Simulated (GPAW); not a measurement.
## Energy-loss spectra of InP at finite momentum

What would EELS show for InP at finite q? The cell comes from an older database entry, whose edges can differ from later determinations, mostly by under a per cent.

Main program and level: GPAW 26.7.0; DFT, revPBE, plane-wave PAW (GPAW data sets), scalar-relativistic, RPA, finite momentum transfer.

Most raw output is cut from this account.

The database entry behind the starting cell differs from later determinations by our own check (0.1 to 0.3 % short, probably kX units), so it need not match the best structure at ambient conditions.

**1. The structure**

It takes space group F-43m (No. 216, cubic). Conventional cell: a = 5.861 Å, b = 5.861 Å, c = 5.861 Å, α = 90.00°, β = 90.00°, γ = 90.00°. Nearest to In lie 4 P at 2.54 Å. Nearest to P lie 4 In at 2.54 Å. Farther neighbours are not listed.

Coordinates:

```cif
data_structure
_symmetry_space_group_name_H-M 'P 1'
_symmetry_Int_Tables_number 1
_cell_length_a 4.1444
_cell_length_b 4.1444
_cell_length_c 4.1444
_cell_angle_alpha 60.000
_cell_angle_beta 60.000
_cell_angle_gamma 60.000
_cell_volume 50.33
loop_
_atom_site_label
_atom_site_type_symbol
_atom_site_fract_x
_atom_site_fract_y
_atom_site_fract_z
_atom_site_occupancy
In1 In 0.00000 0.00000 0.00000 1
P2 P 0.75000 0.75000 0.75000 1
```

**2. Ground state**

The self-consistent density comes first; it also tells whether there is a gap, which decides the occupations and the need for a Drude term.

This step: DFT, revPBE, plane-wave PAW (GPAW data sets), scalar-relativistic, ground state (GPAW 26.7.0).

Contents of gs.py:

```python
from ase import Atoms
from ase.dft.bandgap import bandgap
from gpaw import GPAW, PW, FermiDirac

atoms = Atoms(['In', 'P'],
              cell=[[0.000000000000, 2.930500000000, 2.930500000000],
                    [2.930500000000, 0.000000000000, 2.930500000000],
                    [2.930500000000, 2.930500000000, 0.000000000000]],
              scaled_positions=[[0.000000000000, 0.000000000000, 0.000000000000],
                                [0.750000000000, 0.750000000000, 0.750000000000]],
              pbc=[True, True, True])
atoms.calc = GPAW(mode=PW(400), xc='revPBE', kpts={'size': (7, 7, 7), 'gamma': True},
                  occupations=FermiDirac(0.05), maxiter=150, txt='gs.txt')
print('energy (eV)', atoms.get_potential_energy())
print('Fermi level (eV)', atoms.calc.get_fermi_level())
print('valence electrons', atoms.calc.get_number_of_electrons())
print('gap (eV)', bandgap(atoms.calc, output=None)[0])
print('direct gap (eV)', bandgap(atoms.calc, direct=True, output=None)[0])
atoms.calc.write('gs.gpw')
```

On the command line:

```console
OMP_NUM_THREADS=1 python gs.py
```

Elapsed: 4.3 s, on 1 thread of Intel Xeon Platinum 8488C (Sapphire Rapids), shared host; peak memory 0.13 GiB.

This step gave:

- energy: -7.875 eV
- Fermi energy: 5.425 eV
- gap on the k-mesh: 0.8023 eV
- direct gap on the mesh: 0.8023 eV
- electrons: 18

There is a gap, 0.80 eV on this mesh (points off the mesh can give less).

**3. Bands for the response**

The response needs many more empty bands than the density does.

This step: DFT, revPBE, plane-wave PAW (GPAW data sets), scalar-relativistic, bands at fixed density (GPAW 26.7.0).

Contents of nscf.py:

```python
from ase.dft.bandgap import bandgap
from gpaw import GPAW, FermiDirac

calc = GPAW('gs.gpw').fixed_density(kpts={'size': (16, 16, 16), 'gamma': True}, nbands=41, convergence={'bands': 35},
                                    occupations=FermiDirac(0.001), txt='nscf.txt')
print('gap (eV)', bandgap(calc, output=None)[0])
print('direct gap (eV)', bandgap(calc, direct=True, output=None)[0])
print('top band over the Fermi level (eV)', min(calc.get_eigenvalues(kpt=k)[34] for k in range(len(calc.get_ibz_k_points()))) - calc.get_fermi_level())
calc.write('full.gpw', mode='all')
```

On the command line:

```console
OMP_NUM_THREADS=1 python nscf.py
```

The job ended after 79 s (1 thread; peak memory 0.25 GiB).

**4. Loss at finite momentum**

At finite momentum transfer the loss function −Im 1/ε shows plasmons and single-particle transitions.

This step: DFT, revPBE, plane-wave PAW (GPAW data sets), scalar-relativistic, RPA, finite momentum transfer (GPAW 26.7.0).

Contents of eels.py:

```python
import numpy as np
from gpaw.response.df import DielectricFunction

df = DielectricFunction('full.gpw', frequencies={'type': 'nonlinear', 'domega0': 0.03, 'omega2': 8},
                        ecut=50,
                        eta=0.1,
                        nbands=35,
                        txt='df.txt')
for i, q_c in enumerate([[0.0000000000, 0.0000000000, 0.1250000000], [0.0000000000, 0.0000000000, 0.2500000000], [0.0000000000, 0.0000000000, 0.5000000000]]):
    df.get_eels_spectrum(xc='RPA', q_c=np.array(q_c), filename=f'eels_{i}.csv')
```

On the command line:

```console
OMP_NUM_THREADS=1 python eels.py
```

The job ended after 49 s (1 thread; peak memory 0.26 GiB).

This step gave:

```
centre of weight of the strongest loss peak in the window : 14.41 eV
```

The loss function −Im 1/ε(q,E) has structure finer than the step of the table below, so its rows give means over 1 eV, whole bins alone (the curve runs from 0 to 29.5 eV). Peaks (eV: height): q = 0.23 Å⁻¹ 14.6: 2.63; q = 0.46 Å⁻¹ 15.1: 2.04; q = 0.93 Å⁻¹ 17.9: 1.31, 20.1: 1.30.

The momentum lies along (0.58, 0.58, -0.58); shown as far as the bands summed reach, 29 eV; sum at mesh points, not converged in k. Loss function −Im 1/ε(q,E) against energy loss; means over each step:

| energy loss (eV) | q = 0.23 Å⁻¹ | q = 0.46 Å⁻¹ | q = 0.93 Å⁻¹ |
| --- | --- | --- | --- |
| 1 | 0.00193 | 0.00109 | 7.1e-4 |
| 2 | 0.0128 | 0.00366 | 0.00236 |
| 3 | 0.0372 | 0.0155 | 0.00773 |
| 4 | 0.0631 | 0.0469 | 0.0215 |
| 5 | 0.0840 | 0.0758 | 0.0518 |
| 6 | 0.116 | 0.107 | 0.0790 |
| 7 | 0.160 | 0.139 | 0.0986 |
| 8 | 0.225 | 0.208 | 0.170 |
| 9 | 0.327 | 0.306 | 0.193 |
| 10 | 0.434 | 0.389 | 0.248 |
| 11 | 0.574 | 0.523 | 0.357 |
| 12 | 0.953 | 0.791 | 0.401 |
| 13 | 1.53 | 1.10 | 0.486 |
| 14 | 2.27 | 1.59 | 0.670 |
| 15 | 2.30 | 1.99 | 0.868 |
| 16 | 1.35 | 1.63 | 1.11 |
| 17 | 1.25 | 1.40 | 1.16 |
| 18 | 1.09 | 1.23 | 1.25 |
| 19 | 0.986 | 1.12 | 1.17 |
| 20 | 0.967 | 1.04 | 1.22 |
| 21 | 0.743 | 0.795 | 1.14 |
| 22 | 0.580 | 0.621 | 0.964 |
| 23 | 0.485 | 0.523 | 0.754 |
| 24 | 0.406 | 0.425 | 0.588 |
| 25 | 0.414 | 0.425 | 0.549 |
| 26 | 0.392 | 0.386 | 0.490 |
| 27 | 0.373 | 0.369 | 0.456 |
| 28 | 0.311 | 0.316 | 0.390 |

**5. Summary of results**

```yaml
centre_of_weight_of_the_strongest_loss_peak_in_the_window: 14.4 eV
```

At q = 0.23 Å⁻¹ the loss function has distinct maxima near 14.6 eV and 17.0 eV. Heights and fine structure depend on the k-mesh and the broadening typed. The window ends at 29 eV, and stronger loss can lie above it. Excitons are missing, and the revPBE gap sets the onset of loss too low as a rule. Besides steps told in other documents, this task had 2 runs with a known fault of program or setting; those not told in a step above aren't shown.

[Machine, clock and banner lines and Python warnings are left out of the logs.]

[Logs are printed without paths, hosts, clocks, repeated set-up lines and the standing remarks that a program may print on its own settings, such as how far it seeks lower states.]

[Hosts, paths, dates, database ids (printed as entryN), source tags and the programs' standing remarks are cut or masked in the printed files.]
